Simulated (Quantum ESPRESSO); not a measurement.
# The valence band of MnSb as photoemission sees it, part 14 of 19

What would valence photoemission of MnSb look like, and what sets its shape?

Quantum ESPRESSO 7.5; DFT, PBE, plane waves, ultrasoft GBRV pseudopotentials, scalar-relativistic (the session's first sound run).

So far. Step 11 (Antiparallel moments: bands): Of the bands kept, 6 cross the Fermi level on this path, both spins counted. Step 15 (With LDA: bands): Of the bands kept, 5 cross the Fermi level on this path, both spins counted.

The database entry behind the starting cell differs from later determinations by our own check (a about 0.5 % long), so it need not match the best structure at ambient conditions.

### 16. Other settings: self-consistent run

The geometry of step 2 again, with the cutoff, the density grid and the k-mesh changed.

This step: DFT, PBE, plane waves, ultrasoft GBRV pseudopotentials, scalar-relativistic; changed: ecutwfc = 60, K_POINTS = [6, 6, 3] (Quantum ESPRESSO 7.5).

Other settings are tried.

Contents of scf.in:

```
&control
  calculation = 'scf'
  prefix = 'pes'
  outdir = './tmp'
  pseudo_dir = './pp'
  tprnfor = .true.
  tstress = .true.
/
&system
  ibrav = 0
  nat = 4
  ntyp = 2
  ecutwfc = 60.0
  ecutrho = 300.0
  occupations = 'smearing'
  nbnd = 44
  smearing = 'fd'
  degauss = 0.00367
  nspin = 2
  starting_magnetization(2) = 0.267
/
&electrons
  conv_thr = 2.4e-08
  mixing_beta = 0.3
  electron_maxstep = 120
/
ATOMIC_SPECIES
Sb 121.7600 sb_pbe_v1.4.uspp.F.UPF
Mn 54.9380 mn_pbe_v1.5.uspp.F.UPF
CELL_PARAMETERS angstrom
 4.150000000 0.000000000 0.000000000
 -2.075000000 3.594005426 0.000000000
 0.000000000 0.000000000 5.780000000
ATOMIC_POSITIONS crystal
Sb 0.666666667 0.333333333 0.750000000
Sb 0.333333333 0.666666667 0.250000000
Mn 0.000000000 0.000000000 0.500000000
Mn 0.000000000 0.000000000 0.000000000
K_POINTS automatic
6 6 3 0 0 0
```

The run is started by

```bash
OMP_NUM_THREADS=1 mpirun -n 4 pw.x -nk 4 -in scf.in > scf.out
```

The log of the run:

```text
[banner, memory and clock lines left out]
Program PWSCF v.7.5 starts

          URL

     Message from routine setup:
     using ibrav=0 with symmetry is DISCOURAGED, use correct ibrav instead

     G-vector sticks info

     bravais-lattice index     =            0
     lattice parameter (alat)  =       7.8424  a.u.
     unit-cell volume          =     581.7699 (a.u.)^3
     number of atoms/cell      =            4
     number of atomic types    =            2
     number of electrons       =        60.00
     number of Kohn-Sham states=           44
     kinetic-energy cutoff     =      60.0000  Ry
     charge density cutoff     =     300.0000  Ry
     scf convergence threshold =      2.4E-08
     mixing beta               =       0.3000
     number of iterations used =            8  plain     mixing
     Exchange-correlation=  SLA  PW   PBX  PBC
                           (   1   4   3   4   0   0   0)

     celldm(1)=   7.842363  celldm(2)=   0.000000  celldm(3)=   0.000000
     celldm(4)=   0.000000  celldm(5)=   0.000000  celldm(6)=   0.000000

     crystal axes: (cart. coord. in units of alat)
               a(1) = (   1.000000   0.000000   0.000000 )
               a(2) = (  -0.500000   0.866025   0.000000 )
               a(3) = (   0.000000   0.000000   1.392771 )

     reciprocal axes: (cart. coord. in units 2 pi/alat)
               b(1) = (  1.000000  0.577350 -0.000000 )
               b(2) = (  0.000000  1.154701  0.000000 )
               b(3) = (  0.000000 -0.000000  0.717993 )

     PseudoPot. # 1 for Sb read from file:
     ./pp/sb_pbe_v1.4.uspp.F.UPF
     Pseudo is Ultrasoft + core correction, Zval = 15.0
     Generated by new atomic code, or converted to UPF format
     Using radial grid of  891 points,  6 beta functions with:
                l(1) =   0
                l(2) =   0
                l(3) =   1
                l(4) =   1
                l(5) =   2
                l(6) =   2
     Q(r) pseudized with  8 coefficients,  rinner =    1.350   1.350   1.350
                                                       1.350   1.350

     PseudoPot. # 2 for Mn read from file:
     ./pp/mn_pbe_v1.5.uspp.F.UPF
     Pseudo is Ultrasoft + core correction, Zval = 15.0
     Generated by new atomic code, or converted to UPF format
     Using radial grid of  859 points,  6 beta functions with:
                l(1) =   0
                l(2) =   0
                l(3) =   1
                l(4) =   1
                l(5) =   2
                l(6) =   2
     Q(r) pseudized with  8 coefficients,  rinner =    0.950   0.950   0.950
                                                       0.950   0.950

     atomic species   valence    mass     pseudopotential
     Sb               15.00   121.76000     Sb( 1.00)
     Mn               15.00    54.93800     Mn( 1.00)

     Starting magnetic structure
     atomic species   magnetization
     Sb              0.000
     Mn              0.267

     24 Sym. Ops., with inversion, found (12 have fractional translation)

   Cartesian axes

     site n.     atom                  positions (alat units)
         1        Sb     tau(   1) = (   0.5000000   0.2886751   1.0445783  )
         2        Sb     tau(   2) = (  -0.0000000   0.5773503   0.3481928  )
         3        Mn     tau(   3) = (   0.0000000   0.0000000   0.6963855  )
         4        Mn     tau(   4) = (   0.0000000   0.0000000   0.0000000  )

     number of k points=    14  Fermi-Dirac smearing, width (Ry)=  0.0037
                       cart. coord. in units 2pi/alat
        k(    1) = (   0.0000000   0.0000000   0.0000000), wk =   0.0092593
        k(    2) = (   0.0000000   0.0000000   0.2393310), wk =   0.0185185
        k(    3) = (   0.0000000   0.1924501   0.0000000), wk =   0.0555556
        k(    4) = (   0.0000000   0.1924501   0.2393310), wk =   0.1111111
        k(    5) = (   0.0000000   0.3849002   0.0000000), wk =   0.0555556
        k(    6) = (   0.0000000   0.3849002   0.2393310), wk =   0.1111111
        k(    7) = (   0.0000000  -0.5773503   0.0000000), wk =   0.0277778
        k(    8) = (   0.0000000  -0.5773503   0.2393310), wk =   0.0555556
        k(    9) = (   0.1666667   0.2886751   0.0000000), wk =   0.0555556
        k(   10) = (   0.1666667   0.2886751   0.2393310), wk =   0.1111111
        k(   11) = (   0.1666667   0.4811252   0.0000000), wk =   0.1111111
        k(   12) = (   0.1666667   0.4811252   0.2393310), wk =   0.2222222
        k(   13) = (   0.3333333   0.5773503   0.0000000), wk =   0.0185185
        k(   14) = (   0.3333333   0.5773503   0.2393310), wk =   0.0370370

     Dense  grid:    50965 G-vectors     FFT dimensions: (  45,  45,  64)

     Smooth grid:    36491 G-vectors     FFT dimensions: (  40,  40,  54)

     Check: negative core charge=   -0.000026
     Generating pointlists ...
     new r_m :   0.2781 (alat units)  2.1811 (a.u.) for type    1
     new r_m :   0.2781 (alat units)  2.1811 (a.u.) for type    2

     Initial potential from superposition of free atoms

     starting charge      56.9998, renormalised to      60.0000
     Starting wfcs are   44 randomized atomic wfcs

     per-process dynamical memory:    71.9 Mb

     Self-consistent Calculation

     iteration #  1     ecut=    60.00 Ry     beta= 0.30
     Davidson diagonalization with overlap
     ethr =  1.00E-02,  avg # of iterations =  6.3

     total energy              =    -789.51685992 Ry
     estimated scf accuracy    <      10.89143775 Ry

     total magnetization       =     4.90 Bohr mag/cell
     absolute magnetization    =     5.21 Bohr mag/cell

     iteration #  2     ecut=    60.00 Ry     beta= 0.30
     Davidson diagonalization with overlap
     ethr =  1.00E-02,  avg # of iterations =  3.2

     total energy              =    -790.39409053 Ry
     estimated scf accuracy    <      14.24694035 Ry

     total magnetization       =     2.26 Bohr mag/cell
     absolute magnetization    =     2.98 Bohr mag/cell

     iteration #  3     ecut=    60.00 Ry     beta= 0.30
     Davidson diagonalization with overlap
     ethr =  1.00E-02,  avg # of iterations =  2.0

     total energy              =    -792.22686370 Ry
     estimated scf accuracy    <       0.65524840 Ry

     total magnetization       =     6.36 Bohr mag/cell
     absolute magnetization    =     6.96 Bohr mag/cell

     iteration #  4     ecut=    60.00 Ry     beta= 0.30
     Davidson diagonalization with overlap
     ethr =  1.09E-03,  avg # of iterations =  2.0

     total energy              =    -792.31544534 Ry
[...]
absolute magnetization    =     7.78 Bohr mag/cell

     iteration # 11     ecut=    60.00 Ry     beta= 0.30
     Davidson diagonalization with overlap
     ethr =  2.06E-09,  avg # of iterations =  2.4

     negative rho (up, down):  0.000E+00 1.939E-04

     total energy              =    -792.32509047 Ry
     estimated scf accuracy    <       0.00000154 Ry

     total magnetization       =     7.00 Bohr mag/cell
     absolute magnetization    =     7.78 Bohr mag/cell

     iteration # 12     ecut=    60.00 Ry     beta= 0.30
     Davidson diagonalization with overlap
     ethr =  2.06E-09,  avg # of iterations =  2.0

     negative rho (up, down):  0.000E+00 1.944E-04

     Magnetic moment per site  (integrated on atomic sphere of radius R)
     atom   1 (R=0.278)  charge= 12.4879  magn= -0.1121
     atom   2 (R=0.278)  charge= 12.4879  magn= -0.1121
     atom   3 (R=0.278)  charge= 13.7093  magn=  3.5447
     atom   4 (R=0.278)  charge= 13.7093  magn=  3.5447

     End of self-consistent calculation

 ------ SPIN UP ------------

          k = 0.0000 0.0000 0.0000 (  4575 PWs)   bands (ev):

   -69.1147 -69.1079 -37.9329 -37.9329 -37.9254 -37.9254 -37.7500 -37.6706
   -16.7074 -16.7074 -16.6875 -16.6856 -16.6850 -16.6850 -16.6734 -16.6734
   -16.6723 -16.6723   0.5916   3.5721   6.5127   8.2116   8.2116   8.7878
     9.1459   9.1459   9.4509   9.4509  10.1639  10.1639  11.4896  12.6001
    12.6001  14.3525  14.3525  14.7477  15.1206  16.3669  17.7709  17.7709
    19.3744  19.3744  20.3181  21.0915

          k = 0.0000 0.0000 0.2393 (  4587 PWs)   bands (ev):

   -69.1130 -69.1096 -37.9310 -37.9310 -37.9273 -37.9273 -37.7302 -37.6905
   -16.7027 -16.7027 -16.6921 -16.6921 -16.6869 -16.6860 -16.6716 -16.6716
   -16.6716 -16.6716   1.0546   2.3494   8.1522   8.4840   8.4840   8.9995
     9.1170   9.1170   9.3183   9.3183   9.7574   9.7574  11.1828  12.5938
    13.3174  13.3174  14.1555  14.1555  15.9175  17.0811  17.4713  17.4713
    18.0223  18.0223  19.3830  19.4837

          k = 0.0000 0.1925 0.0000 (  4593 PWs)   bands (ev):

   -69.1147 -69.1079 -37.9332 -37.9330 -37.9257 -37.9255 -37.7499 -37.6706
   -16.7077 -16.7062 -16.6874 -16.6873 -16.6854 -16.6848 -16.6724 -16.6717
   -16.6717 -16.6703   0.8821   3.5659   6.8551   8.2322   8.2886   8.6777
     9.0044   9.0769   9.2992   9.5152  10.1192  10.1619  10.9412  11.4084
    11.8250  13.1342  14.5667  14.7521  16.3225  17.3218  17.7087  18.3899
    18.5357  18.6178  19.0239  21.4998

          k = 0.0000 0.1925 0.2393 (  4568 PWs)   bands (ev):

   -69.1130 -69.1096 -37.9313 -37.9311 -37.9275 -37.9274 -37.7302 -37.6905
[...]
18.9787  18.9991  19.8110  20.9335

          k = 0.0000 0.3849 0.0000 (  4547 PWs)   bands (ev):

[...]
20.4247  20.7853  22.0204  22.1350

          k = 0.0000 0.3849 0.2393 (  4563 PWs)   bands (ev):

[...]
19.9090  21.0155  21.2849  21.7617

          k = 0.0000-0.5774 0.0000 (  4574 PWs)   bands (ev):

[...]
22.7294  22.9853  23.0237  23.5085

          k = 0.0000-0.5774 0.2393 (  4570 PWs)   bands (ev):

[...]
19.5288  21.0981  22.8386  23.9153

          k = 0.1667 0.2887 0.0000 (  4568 PWs)   bands (ev):

[...]
18.8981  20.1629  21.3846  22.6795

          k = 0.1667 0.2887 0.2393 (  4568 PWs)   bands (ev):

[...]
19.4936  19.5947  20.7467  22.2530

          k = 0.1667 0.4811 0.0000 (  4560 PWs)   bands (ev):

[...]
19.8719  22.1318  22.7346  23.5249

          k = 0.1667 0.4811 0.2393 (  4557 PWs)   bands (ev):

[...]
20.0980  20.3251  21.2466  22.4171

          k = 0.3333 0.5774 0.0000 (  4566 PWs)   bands (ev):

[...]
20.8527  22.0305  22.0305  22.8819

          k = 0.3333 0.5774 0.2393 (  4560 PWs)   bands (ev):

[...]
20.1855  20.4053  20.4053  21.0270

 ------ SPIN DOWN ----------

          k = 0.0000 0.0000 0.0000 (  4575 PWs)   bands (ev):

[...]
20.4067  20.4067  20.5642  21.3785

          k = 0.0000 0.0000 0.2393 (  4587 PWs)   bands (ev):

[...]
19.0182  19.0182  19.8138  19.9933

          k = 0.0000 0.1925 0.0000 (  4593 PWs)   bands (ev):

[...]
k = 0.0000 0.1925 0.2393 (  4568 PWs)   bands (ev):

[...]
k = 0.0000 0.3849 0.0000 (  4547 PWs)   bands (ev):

[...]
k = 0.0000 0.3849 0.2393 (  4563 PWs)   bands (ev):

[...]
k = 0.0000-0.5774 0.0000 (  4574 PWs)   bands (ev):

[...]
22.6673  23.3669  23.3812  23.7896

          k = 0.0000-0.5774 0.2393 (  4570 PWs)   bands (ev):

[...]
20.1718  21.7616  23.5091  24.0213

          k = 0.1667 0.2887 0.0000 (  4568 PWs)   bands (ev):

[...]
19.5027  20.8265  21.6840  23.2694

          k = 0.1667 0.2887 0.2393 (  4568 PWs)   bands (ev):

[...]
20.1988  20.2240  21.0793  22.9578

          k = 0.1667 0.4811 0.0000 (  4560 PWs)   bands (ev):

[...]
20.3468  22.3020  23.2170  23.9784

          k = 0.1667 0.4811 0.2393 (  4557 PWs)   bands (ev):

[...]
20.4782  20.8048  21.8468  22.9630

          k = 0.3333 0.5774 0.0000 (  4566 PWs)   bands (ev):

[...]
-16.6919 -16.6901   2.9113   2.9113   6.9255   8.7578   8.7578   9.8260
     9.8260  10.1430  12.0342  12.8425  12.8425  12.8814  13.4647  13.4647
    13.7442  13.7442  14.3892  14.3892  16.0638  19.4815  20.1927  20.1927
    21.0387  22.6057  22.6057  23.4751

          k = 0.3333 0.5774 0.2393 (  4560 PWs)   bands (ev):

   -65.1869 -65.1829 -34.0547 -34.0547 -34.0499 -34.0499 -33.9815 -33.9338
   -16.7291 -16.7251 -16.7251 -16.7129 -16.7068 -16.7068 -16.6958 -16.6932
   -16.6932 -16.6920   2.9724   2.9724   7.4664   7.9273   7.9273   8.9162
    10.7228  10.7228  12.3486  12.8845  12.8845  12.9259  13.3005  13.3005
    13.6216  13.6216  15.5149  15.5149  17.6288  19.2023  19.2023  19.5889
    20.5461  20.8154  20.8154  21.8594

     the Fermi energy is    12.0849 ev

!    total energy              =    -792.32509083 Ry
     estimated scf accuracy    <       0.00000001 Ry
     smearing contrib. (-TS)   =      -0.00102380 Ry
     internal energy E=F+TS    =    -792.32406702 Ry

     The total energy is F=E-TS. E is the sum of the following terms:
     one-electron contribution =    -398.82362786 Ry
     hartree contribution      =     228.83232539 Ry
     xc contribution           =    -141.49179312 Ry
     ewald contribution        =    -480.84097143 Ry

     total magnetization       =     7.00 Bohr mag/cell
     absolute magnetization    =     7.78 Bohr mag/cell

     convergence has been achieved in  12 iterations

     negative rho (up, down):  0.000E+00 1.944E-04

     Forces acting on atoms (cartesian axes, Ry/au):

     atom    1 type  1   force =     0.00000000    0.00000000    0.00000000
     atom    2 type  1   force =    -0.00000000   -0.00000000    0.00000000
     atom    3 type  2   force =    -0.00000000    0.00000000    0.00000000
     atom    4 type  2   force =     0.00000000    0.00000000    0.00000000

     Total force =     0.000000     Total SCF correction =     0.000000

     Computing stress (Cartesian axis) and pressure

     negative rho (up, down):  0.000E+00 1.944E-04
          total   stress  (Ry/bohr**3)                   (kbar)     P=      -20.22
  -0.00012269  -0.00000000   0.00000000          -18.05       -0.00        0.00
  -0.00000000  -0.00012269   0.00000000           -0.00      -18.05        0.00
   0.00000000   0.00000000  -0.00016706            0.00        0.00      -24.57

     XML data file, charge density, pseudopotentials, collected wavefunctions

                                        0.00s GPU  (     316 calls)
```

Elapsed: 33 s, on 4 MPI ranks of Arm Neoverse V2, shared host.

Residual by cycle:

cycle, log10 residual and a bar from the least value:
```
        1        2.2 ##############################
        2        2.3 ##############################
        3        1.0 ##########################
        4       -0.6 #####################
        5       -1.1 ###################
        6       -1.3 ##################
        7       -2.1 ################
        8       -3.0 #############
        9       -3.5 ###########
       10       -4.8 #######
       11       -4.7 #######
       12       -6.9
```

The run finished with changed settings (ecutwfc = 60 and K_POINTS = [6, 6, 3]); it serves as a test.

(Part 14 of 19 ends here.)

[Logs are printed without paths, hosts, clocks, repeated set-up lines and the standing remarks that a program may print on its own settings, such as how far it seeks lower states.]

[Hosts, paths, dates, database ids (printed as entryN), source tags and the programs' standing remarks are cut or masked in the printed files.]

[Maps of the electrostatic potential energy from the unnamed code leave out the sawtooth potential of an applied field or a dipole correction, so their vacuum need not be flat; work functions include it.]

[Peak lists hold at most the 14 tallest peaks of each spectrum; further lines can be left out.]
